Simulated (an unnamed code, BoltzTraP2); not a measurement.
## Carriers in BP

Aim: where do the bands of BP have their extrema, how heavy are electrons and holes, and what Seebeck coefficient follows?

Program: the unnamed code. Level of theory: DFT LDA, scalar-relativistic, plane waves, PAW. Results are calculated unless marked as measured.

**1. The structure**

The structure is cubic, space group F-43m (No. 216). Conventional cell: a = 4.538 Å, b = 4.538 Å, c = 4.538 Å, α = 90.00°, β = 90.00°, γ = 90.00°. Nearest to B lie 4 P at 1.97 Å. Nearest to P lie 4 B at 1.97 Å. Farther neighbours are not listed.

**2. A first look on a coarse mesh**

A cheap first run: it tells metal from semiconductor and sets the mesh and the occupations of what follows.

The input, input.yaml:

```yaml
crystal:
  lattice:
    - [0.0, 2.269, 2.269]
    - [2.269, 0.0, 2.269]
    - [2.269, 2.269, 0.0]
  atoms:
    - { symbol: B, position: [0.0, 0.0, 0.0] }
    - { symbol: P, position: [0.75, 0.75, 0.75] }
kpoints:
  mp_grid: { grid: [6, 6, 6] }
hamiltonian:
  xc: lda
scf:
  occupations: { method: gaussian, width: 0.05 }
output:
  forces: true
  stress: true
  eigenvalues: true
```

Run with:

```console
dft run input.yaml --threads 2 --pin off --max-ram 5120MiB --backend cpu --events-out ev --progress --plain --runs-dir out
```

Numbers of over 12 decimals in the logs are rounded to 6 here.

Output:

```text
Engine: dft, aarch64-unknown-linux-gnu
Pseudopotentials: kind: paw
Pseudopotential: B, paw, valence charge 3, recommended cutoff 420 eV (normal), B.paw
Pseudopotential: P, paw, valence charge 5, recommended cutoff 420 eV (normal), P.paw
Functional definition: SPW92
  exchange = slater_x
  correlation = pw_c
Crystal: 2 atoms, lattice volume = 23.363 Å³
Basis set: ecut = 420 eV, 459 PW (Γ)
Bands: 8, of which v1, the nominal top of the filled ones, is band 4 counted from 1 (3 counted from 0)
Symmetry: 24 space group operations
Space group: F-43m (ITA 216), of the structure as read, at distance tolerance 2.9e-5 Å
k-points: 16 of 216 (time reversal used)
Non-local potential: B, projectors of the file, l = 0: 2, l = 1: 2, l = 2: 1
Non-local potential: P, projectors of the file, l = 0: 2, l = 1: 2, l = 2: 2
PAW form: soft (Blöchl's): semilocal exchange-correlation on the pseudo side does not see the compensation charge
PAW frozen core: B, regenerated for the run's functional, and the local potential with it (the file was generated under x = pbe(κ = 0.804, μ = 0.219515), c = pbe(β = 0.066725))
PAW frozen core: P, regenerated for the run's functional, and the local potential with it (the file was generated under x = pbe(κ = 0.804, μ = 0.219515), c = pbe(β = 0.066725))
PAW one-centre angular grid: B, 110 points (default); XC on 64 Gauss nodes
PAW one-centre angular grid: P, 110 points (default); XC on 64 Gauss nodes
Initial density: superposition of atomic densities (neutral atoms: chi_scale 0, normalization atom), corrected by the library's trained network
Initial wavefunctions: pseudopotential atomic-orbital guess
Functional: x = slater, c = lda
SCF iter   1: F=—  HF=-876.609436 eV  |F-HF|=—  |Δ(HF+E_count)|=         —  Δρ=5.20e-3  dr2=5.15e-3  ethr=1.77e-3  ⟨swp⟩=6.1  Hψ=1175  notcnv=0
preconditioner: auto → none  [insulator: Δε(μ)=1.293 eV  Ē_g=12.703 eV  σ=0.050 eV  W_gap=1.00  n_scr=0 (ndim 8)  ℏωp=21.7 eV  f_vac=0.000  D(μ)=0.00/eV (n_scr^D=0)  ε∞_Penn≈3.9]
SCF iter   2: F=—  HF=-876.608428 eV  |F-HF|=—  |Δ(HF+E_count)|=   1.01e-3  Δρ=2.38e-3  dr2=9.08e-4  ethr=6.44e-5  ⟨swp⟩=2.3  Hψ=310  notcnv=0
SCF iter   3: F=—  HF=-876.608199 eV  |F-HF|=—  |Δ(HF+E_count)|=   2.30e-4  Δρ=1.09e-3  dr2=1.27e-4  ethr=1.14e-5  ⟨swp⟩=2.2  Hψ=183  notcnv=0
SCF iter   4: F=—  HF=-876.608179 eV  |F-HF|=—  |Δ(HF+E_count)|=   1.97e-5  Δρ=2.26e-4  dr2=8.65e-6  ethr=1.59e-6  ⟨swp⟩=1.1  Hψ=131  notcnv=0
SCF iter   5: F=—  HF=-876.608180 eV  |F-HF|=—  |Δ(HF+E_count)|=   6.17e-7  Δρ=2.37e-5  dr2=1.44e-7  ethr=1.08e-7  ⟨swp⟩=2.0  Hψ=187  notcnv=0
SCF iter   6: F=-876.608180 eV  HF=-876.608180 eV  |F-HF|=2.89e-10  |Δ(HF+E_count)|=   3.50e-8  Δρ=1.68e-6  dr2=5.21e-10  ethr=1.25e-9  ⟨swp⟩=6.0  Hψ=681  notcnv=0
SCF 1 converged in 6 iterations: F = -876.608180 eV  dr2 = 5.21e-10
  greatest PAW one-centre occupation: 0.770 electrons in one spin orbital (limit 2), on the P atom at site 1 (counted from 0), in its partial waves of l = 0
SCF converged after 6 iterations
Free energy (F): -876.608180 eV
Harris-Foulkes:  -876.608180 eV  (|F-HF|=2.89e-10)
Internal energy: -876.608180 eV  (E = F + TS)
E sigma→0 (E₀):  -876.608180 eV
Fermi energy:    9.710656 eV
--- Per-component energies (eV) ---
  E_band       = 20.796323
  E_kinetic    = 122.135156
  E_local      = -70.189108  (includes V_loc(G=0)·N_el)
  E_nonlocal   = 46.860857
  E_hartree    = 17.003956
  E_xc         = -94.421369
  E_vxc        = -100.573408  (∫ρ·V_xc dr)
  E_paw        = -612.669339  (= ΣΔE_a)
  E_vpaw       = -11.445070  (= ΣTr[D̂ρ^β])
  E_aug_tail   = -0.000000  (compensation charges beyond the density's cutoff)
  E_ewald      = -285.491518
  E_core_change = 0.163186  (= ΣΔE_core)
  E_smearing   = -0.000000  (= −TS)
  E_closure    = -0.000000  (closes the sum)
  Σ components = -876.608180   (vs F -876.608180, Δ=0.00e0)
--- Forces (eV/Å), atoms counted from 1 ---
  atom   1  B     -0.00000000     0.00000000     0.00000000
  atom   2  P      0.00000000    -0.00000000    -0.00000000
  max |Σ_I F_I| component: 3.33e-16 eV/Å
--- Stress (GPa, compression-positive) ---
       -5.108053       0.000000      -0.000000
        0.000000      -5.108053       0.000000
        0.000000       0.000000      -5.108053
  P = ⅓ Tr σ = -5.1081 GPa (-51.081 kbar)
--- Band table (eV; the first three rows and the last of 16) ---
  k-point 0: bands = ["-6.3364", "9.0616", "9.0616", "9.0616", "12.4351", "12.4351", "12.4351", "16.4115"]
  k-point 1: bands = ["-5.8395", "6.2423", "8.3998", "8.3998", "13.0387", "13.3316", "13.3316", "17.6557"]
  k-point 2: bands = ["-4.4232", "2.3566", "7.6008", "7.6008", "12.9314", "13.8740", "13.8740", "18.9818"]
  k-point 15: bands = ["-1.3064", "0.9470", "3.7549", "3.8689", "12.8327", "13.4082", "18.1014", "18.7152"]
```

Wall time 0.42 s (2 threads of Arm Neoverse V1, shared host); peak memory 0.24 GiB.

Reading the cycles: dr2 is the Hartree energy of the density residual (eV), the measure of convergence; HF is the Harris–Foulkes estimate of the energy, which meets the free energy F at convergence.

A gap read on the k-mesh alone can miss the band edges.

This step gave:

```
free energy                         : -876.6082 eV
pressure                            : -5.108 GPa
energy per atom                     : -438.3041 eV
volume per atom                     : 11.68 Å³
VBM k                               : 0, 0, 0
CBM k                               : 0, -0.5, -0.5
gap on the ground-state mesh        : 1.298 eV
direct gap on the ground-state mesh : 3.373 eV
```

The cell starts stretched (-5.1 GPa), and the mesh shows a gap of 1.30 eV.

**3. The cell as tabulated**

The cell keeps its given size, so that the results do not carry the functional's error in volume. Symmetry or small forces leave the ions in place.

input.yaml, the sections that differ from step 2:

```yaml
kpoints:
  mp_grid: { grid: [10, 10, 10] }
scf:
  occupations: { method: gaussian, width: 0.02 }
output:
  forces: true
  stress: true
  eigenvalues: true
  populations: true
  write_density: true
  write_potential: true
  elf: true
  volumetric_format: npy
# crystal, hamiltonian: as in step 2
```

Output:

```text
[...]
Crystal: 2 atoms, lattice volume = 23.363 Å³
Basis set: ecut = 420 eV, 459 PW (Γ)
Bands: 8, of which v1, the nominal top of the filled ones, is band 4 counted from 1 (3 counted from 0)
Symmetry: 24 space group operations
[...]
k-points: 47 of 1000 (time reversal used)
[...]
SCF iter   1: F=—  HF=-876.626743 eV  |F-HF|=—  |Δ(HF+E_count)|=         —  Δρ=5.33e-3  dr2=5.44e-3  ethr=1.77e-3  ⟨swp⟩=6.1  Hψ=3526  notcnv=0
[...]
SCF iter   6: F=-876.625534 eV  HF=-876.625534 eV  |F-HF|=4.02e-10  |Δ(HF+E_count)|=   6.95e-8  Δρ=2.49e-6  dr2=1.00e-9  ethr=1.25e-9  ⟨swp⟩=9.4  Hψ=2666  notcnv=0
SCF 1 converged in 6 iterations: F = -876.625534 eV  dr2 = 1.00e-9
[...]
SCF converged after 6 iterations
Free energy (F): -876.625534 eV
[...]
Internal energy: -876.625534 eV  (E = F + TS)
E sigma→0 (E₀):  -876.625534 eV
Fermi energy:    9.648945 eV
[...]
--- Stress (GPa, compression-positive) ---
       -5.226258       0.000000      -0.000000
        0.000000      -5.226258       0.000000
       -0.000000       0.000000      -5.226258
  P = ⅓ Tr σ = -5.2263 GPa (-52.263 kbar)
--- Band table (eV; the first three rows and the last of 47) ---
[...]
--- Löwdin populations: 2 sites ---
  site symbol       q [e]
     0      B      3.6820
     1      P      4.2570
  spilling = 0.007613 (of n_electrons = 8.000000)
```

Run time: 1.1 s. Hardware: 2 threads; peak memory 0.27 GiB; 2 s of CPU time.

Numbers from this step:

```
free energy                         : -876.6255 eV
pressure                            : -5.226 GPa
energy per atom                     : -438.3128 eV
CBM k                               : 0, 0.4, 0.4
gap on the ground-state mesh        : 1.187 eV
direct gap on the ground-state mesh : 3.376 eV
```

Valence density in the ac plane of a cell with a along [110], b along [-110] and c along [001] of the cube at fractional y = 0.000, with atoms of B and P within 0.2 Å of it. It is the smooth field of the valence electrons, not physical close to the nuclei.

Ten even steps from '_' (0.05 e/Å³) to '@' (0.86 e/Å³), each cell a mean:
```
****==::....--++******==::....--++**
**==::______..--++**==::______..--++
--::..________..----::..________..--
..______________....______________..
____________________________________
______..::::..__________..::::..____
____::==**++--..______::==**++--..__
__..==**++**++::..__..==**++**++::..
::--**++..::**++::::--**++..::**++::
++**@@%%--++@@%%++++**@@%%--++@@%%++
##@@@@@@##%%@@@@%%##@@@@@@##%%@@@@%%
==%%##++====**%%**==%%##++====**%%**
```
Columns run along a (6.4 Å), rows up along c (4.5 Å), edges of the conventional cell, whose origin can differ from the input's. Atoms in or near the plane, at fractional coordinates: B at (0.50, 0.00), B at (0.00, 0.00), P at (0.75, 0.25), P at (0.25, 0.25).

ELF in the ac plane of a cell with a along [110], b along [-110] and c along [001] of the cube at fractional y = 0.000, with atoms of B and P within 0.2 Å of it. It is the smooth field of the valence electrons, not physical close to the nuclei.

Values, 7 rows by 16 columns, each cell a mean:
```
0.29 0.41 0.41 0.25 0.21 0.34 0.44 0.33 0.29 0.41 0.41 0.25 0.21 0.34 0.44 0.33
0.47 0.33 0.14 0.04 0.02 0.08 0.25 0.43 0.47 0.33 0.14 0.04 0.02 0.08 0.25 0.43
0.11 0.07 0.06 0.09 0.10 0.07 0.06 0.09 0.11 0.07 0.06 0.09 0.10 0.07 0.06 0.09
0.04 0.12 0.33 0.52 0.56 0.42 0.19 0.06 0.04 0.12 0.33 0.52 0.56 0.42 0.19 0.06
0.21 0.43 0.53 0.30 0.25 0.44 0.52 0.29 0.21 0.43 0.53 0.30 0.25 0.44 0.52 0.29
0.59 0.83 0.84 0.32 0.15 0.68 0.88 0.70 0.59 0.83 0.84 0.32 0.15 0.68 0.88 0.70
0.20 0.66 0.86 0.74 0.67 0.83 0.80 0.36 0.20 0.66 0.86 0.74 0.67 0.83 0.80 0.36
```
Columns run along a (6.4 Å), rows up along c (4.5 Å), edges of the conventional cell, whose origin can differ from the input's. Atoms in or near the plane, at fractional coordinates: B at (0.50, 0.00), B at (0.00, 0.00), P at (0.75, 0.25), P at (0.25, 0.25).

Electrostatic potential energy in the ac plane of a cell with a along [110], b along [-110] and c along [001] of the cube at fractional y = 0.000, with atoms of B and P within 0.2 Å of it. With pseudopotentials it is smooth inside the atoms' cores, unlike the true potential.

Ten even steps from '_' (-60 eV) to '@' (12 eV), each cell a mean:
```
..++%%@@@@@@@@##::..++%%@@@@@@@@##::
**%%@@@@@@@@@@@@##**%%@@@@@@@@@@@@##
@@@@@@@@@@@@@@@@@@@@@@@@@@@@@@@@@@@@
@@@@@@@@@@@@@@@@@@@@@@@@@@@@@@@@@@@@
@@@@@@@@@@@@@@@@@@@@@@@@@@@@@@@@@@@@
@@@@@@@@@@@@@@@@@@@@@@@@@@@@@@@@@@@@
@@@@@@%%####%%@@@@@@@@@@%%####%%@@@@
@@@@##==::::**%%@@@@@@##==::::**%%@@
@@@@**..____==%%@@@@@@**..____==%%@@
%%%%##::____==%%%%%%%%##::____==%%%%
==##%%**==++##%%++==##%%**==++##%%++
__==%%%%%%%%%%**..__==%%%%%%%%%%**..
```
Columns run along a (6.4 Å; values clipped at the 3rd and 97th percentile), rows up along c (4.5 Å), edges of the conventional cell, whose origin can differ from the input's. Atoms in or near the plane, at fractional coordinates: B at (0.50, 0.00), B at (0.00, 0.00), P at (0.75, 0.25), P at (0.25, 0.25).

**4. Band mesh and path**

A mesh of 24×24×24 points at fixed density shows where the extrema lie and feeds the interpolation.

input.yaml, the sections that differ from step 3:

```yaml
kpoints:
  mp_grid: { grid: [10, 10, 10] }
  band_path:
    path:
      - [[0.0, 0.0, 0.0], [-0.5, -0.5, 0.0], [-0.375, -0.375, 0.25]]
      - [[-0.375, 0.0, 0.375], [0.0, 0.0, 0.0], [0.0, 0.0, 0.5], [-0.5, -0.25, 0.25], [-0.5, -0.5, 0.0]]
    npoints: 8
scf:
  occupations: { method: gaussian, width: 0.01 }
  n_extra_bands: 8
output:
  eigenvalues: true
  boltztrap: { nscf_kmesh: [24, 24, 24] }
checkpoint:
  read: start.run
  write: ck
  compress: false
  write_wavefunctions: false
  write_every: 100000
# crystal, hamiltonian: as in step 3
```

Output:

```text
[...]
Crystal: 2 atoms, lattice volume = 23.363 Å³
Basis set: ecut = 420 eV, 459 PW (Γ)
Bands: 12, of which v1, the nominal top of the filled ones, is band 4 counted from 1 (3 counted from 0)
Symmetry: 24 space group operations
[...]
k-points: 47 of 1000 (time reversal used)
[...]
Stability of the state it starts from, as read at its close in the unpolarized treatment: not read negative (Ritz values of 1 − χ₀K, real part plus size of imaginary part, from 0.65 to 2.1, by its mixing steps under the symmetry group of the SCF that read it)
[...]
iter 1 solved again at ethr=1.55e-6 eV; its pass at ethr=3.10e-3 eV (dr2=1.24e-4 eV) is discarded
SCF iter   1: F=—  HF=-876.625533 eV  |F-HF|=—  |Δ(HF+E_count)|=         —  Δρ=2.93e-6  dr2=1.36e-9  ethr=1.55e-6  ⟨swp⟩=3.2  Hψ=6068  notcnv=0
eigensolver tolerance schedule: the retry pair's looser diagonalisation over-reported the residual by 91410.67 of it (diagonalisation noise at an unbounded share of the residual, at the tolerance the schedule requests for it); recorded, not acted on — ethr = c·dr2/N_el stays at c = 1.0e-1
[...]
SCF iter   2: F=—  HF=-876.625534 eV  |F-HF|=—  |Δ(HF+E_count)|=   1.50e-7  Δρ=1.04e-6  dr2=1.47e-10  ethr=1.69e-11  ⟨swp⟩=5.9  Hψ=2525  notcnv=0
SCF iter   3: F=-876.625534 eV  HF=-876.625534 eV  |F-HF|=4.66e-12  |Δ(HF+E_count)|=  2.61e-12  Δρ=4.90e-7  dr2=2.58e-11  ethr=1.84e-12  ⟨swp⟩=1.0  Hψ=1465  notcnv=0
SCF 1 converged in 3 iterations: F = -876.625534 eV  dr2 = 2.58e-11
[...]
NSCF: frozen V_eff on 50 k-points
[...]
SCF converged after 3 iterations
Free energy (F): -876.625534 eV
[...]
Internal energy: -876.625534 eV  (E = F + TS)
E sigma→0 (E₀):  -876.625534 eV
Fermi energy:    9.649030 eV
[...]
--- Band table (eV; the first three rows and the last of 47) ---
  k-point 0: bands = [-6.3400, 9.0554, 9.0554, 9.0554, 12.4317, 12.4317, 12.4317, 16.4057, ... 4 higher]
  k-point 1: bands = [-6.1602, 7.7645, 8.7624, 8.7624, 12.8361, 12.8361, 12.8540, 16.9163, ... 4 higher]
  k-point 2: bands = [-5.6275, 5.4335, 8.2064, 8.2064, 13.0503, 13.5479, 13.5479, 18.0341, ... 4 higher]
  k-point 46: bands = [-1.2641, 1.0461, 3.5165, 3.6783, 13.5905, 14.3669, 17.2449, 17.6257, ... 4 higher]
```

It took 5.4 s on 2 threads; peak memory 0.29 GiB.

Electronic bands along the path, in eV, zero at the Fermi level of the run; v1 is the highest filled band, c1 the lowest empty one:

```tsv
point	v3	v2	v1	c1	c2	c3
Γ	-0.59	-0.59	-0.59	2.78	2.78	2.78
halfway	-4.24	-3.32	-3.32	1.17	4.27	7.05
X	-9.08	-4.70	-4.70	0.71	0.95	11.35
halfway	-8.96	-5.65	-4.54	0.98	2.33	10.62
U	-8.66	-6.84	-4.09	1.49	5.31	9.03
jump to K	-8.66	-6.84	-4.09	1.49	5.31	9.03
halfway	-5.46	-4.46	-1.67	3.92	4.45	5.48
Γ	-0.59	-0.59	-0.59	2.78	2.78	2.78
halfway	-5.42	-1.70	-1.70	3.37	4.13	4.13
L	-9.60	-2.34	-2.34	3.17	4.08	4.08
halfway	-9.00	-5.10	-3.71	3.51	4.57	7.63
W	-8.53	-6.28	-6.08	4.64	6.06	6.56
halfway	-8.85	-5.52	-5.46	2.25	2.67	9.53
X	-9.08	-4.70	-4.70	0.71	0.95	11.35
```

The electronic bands as a text plot (rows in eV, shown from -8.6 to 2.8 only):

```
    2.5 |++            +    ++        ++                     +
    2.1 |  ++     +        +                                 ++
    1.6 |    +            +                                   ++
    1.1 |     ++   +++++++                                     ++
    0.6 |       +++++++                                         +
    0.2 |
   -0.3 |
   -0.8 |**                        ******
   -1.2 |                        **  *  ****
   -1.7 |  **                   *           *
   -2.2 |                     **   **        *****
   -2.7 |    *                     **    **       ***
   -3.1 |    ***            **   **                 **
   -3.6 |                  *                          *
   -4.1 |     ****       **      **        *         *
   -4.6 |         *******       *                      *        *
   -5.0 |             *                               * *     **
   -5.5 |       **     *      ***           *            *   *
   -6.0 |               *                              *  ***
   -6.5 |                *  ****                        ***
   -6.9 |         *       **                 **
   -7.4 |                   **
   -7.9 |
   -8.4 |          **      *                   *        ****
         Γ           X  U|K            Γ         L        W     X
```

The path shows an indirect gap of 1.20 eV (valence top at Γ, conduction bottom between Γ and X). The least direct gap is 3.38 eV.

**5. Locating the extrema**

An extremum need not lie on a mesh point. Small steps around each candidate give slope and curvature, and a Newton step moves towards the true extremum.

input.yaml, the sections that differ from step 4:

```yaml
kpoints:
  mp_grid: { grid: [10, 10, 10] }
output:
  eigenvalues: true
  eigenstates:
    kpoints:
      - [0.0, 0.416666667, 0.416666667]
      - [0.0, 0.434708863, 0.434708863]
      - [0.018042196, 0.416666667, 0.434708863]
      - [0.018042196, 0.434708863, 0.416666667]
      - [0.012757759, 0.429424426, 0.442182185]
      - [-0.012757759, 0.429424426, 0.416666667]
      - [0.012757759, 0.442182185, 0.429424426]
      - [-0.012757759, 0.416666667, 0.429424426]
      - [0.025515518, 0.429424426, 0.429424426]
      - [0.0, 0.403908908, 0.429424426]
      - [0.0, 0.398624471, 0.398624471]
      - [-0.018042196, 0.416666667, 0.398624471]
      - [-0.018042196, 0.398624471, 0.416666667]
      - [-0.012757759, 0.403908908, 0.391151149]
      - [0.012757759, 0.403908908, 0.416666667]
      - [-0.012757759, 0.391151149, 0.403908908]
      - [0.012757759, 0.416666667, 0.403908908]
      - [-0.025515518, 0.403908908, 0.403908908]
      - [0.0, 0.429424426, 0.403908908]
# crystal, hamiltonian, scf, checkpoint: as in step 4
```

Output:

```text
[...]
Crystal: 2 atoms, lattice volume = 23.363 Å³
Basis set: ecut = 420 eV, 459 PW (Γ)
Bands: 12, of which v1, the nominal top of the filled ones, is band 4 counted from 1 (3 counted from 0)
Symmetry: 24 space group operations
[...]
k-points: 47 of 1000 (time reversal used)
[...]
SCF iter   3: F=-876.625534 eV  HF=-876.625534 eV  |F-HF|=4.66e-12  |Δ(HF+E_count)|=  2.61e-12  Δρ=4.90e-7  dr2=2.58e-11  ethr=1.84e-12  ⟨swp⟩=1.0  Hψ=1465  notcnv=0
SCF 1 converged in 3 iterations: F = -876.625534 eV  dr2 = 2.58e-11
[...]
SCF converged after 3 iterations
Free energy (F): -876.625534 eV
[...]
Internal energy: -876.625534 eV  (E = F + TS)
E sigma→0 (E₀):  -876.625534 eV
Fermi energy:    9.649030 eV
[...]
--- Band table (eV; the first three rows and the last of 47) ---
  k-point 0: bands = [-6.3400, 9.0554, 9.0554, 9.0554, 12.4317, 12.4317, 12.4317, 16.4057, ... 4 higher]
  k-point 1: bands = [-6.1602, 7.7645, 8.7624, 8.7624, 12.8361, 12.8361, 12.8540, 16.9163, ... 4 higher]
  k-point 2: bands = [-5.6275, 5.4335, 8.2064, 8.2064, 13.0503, 13.5479, 13.5479, 18.0341, ... 4 higher]
  k-point 46: bands = [-1.2641, 1.0461, 3.5165, 3.6783, 13.5905, 14.3669, 17.2449, 17.6257, ... 4 higher]
```

The job ended after 1.2 s (2 threads; peak memory 0.26 GiB).

(Continued in part 2 of 2.)

[Launcher and loader lines and one remark on files are left out of these logs.]

[Logs are printed without paths, hosts, clocks, repeated set-up lines and the standing remarks that a program may print on its own settings, such as how far it seeks lower states.]

[Hosts, paths, dates, database ids (printed as entryN), source tags and the programs' standing remarks are cut or masked in the printed files.]
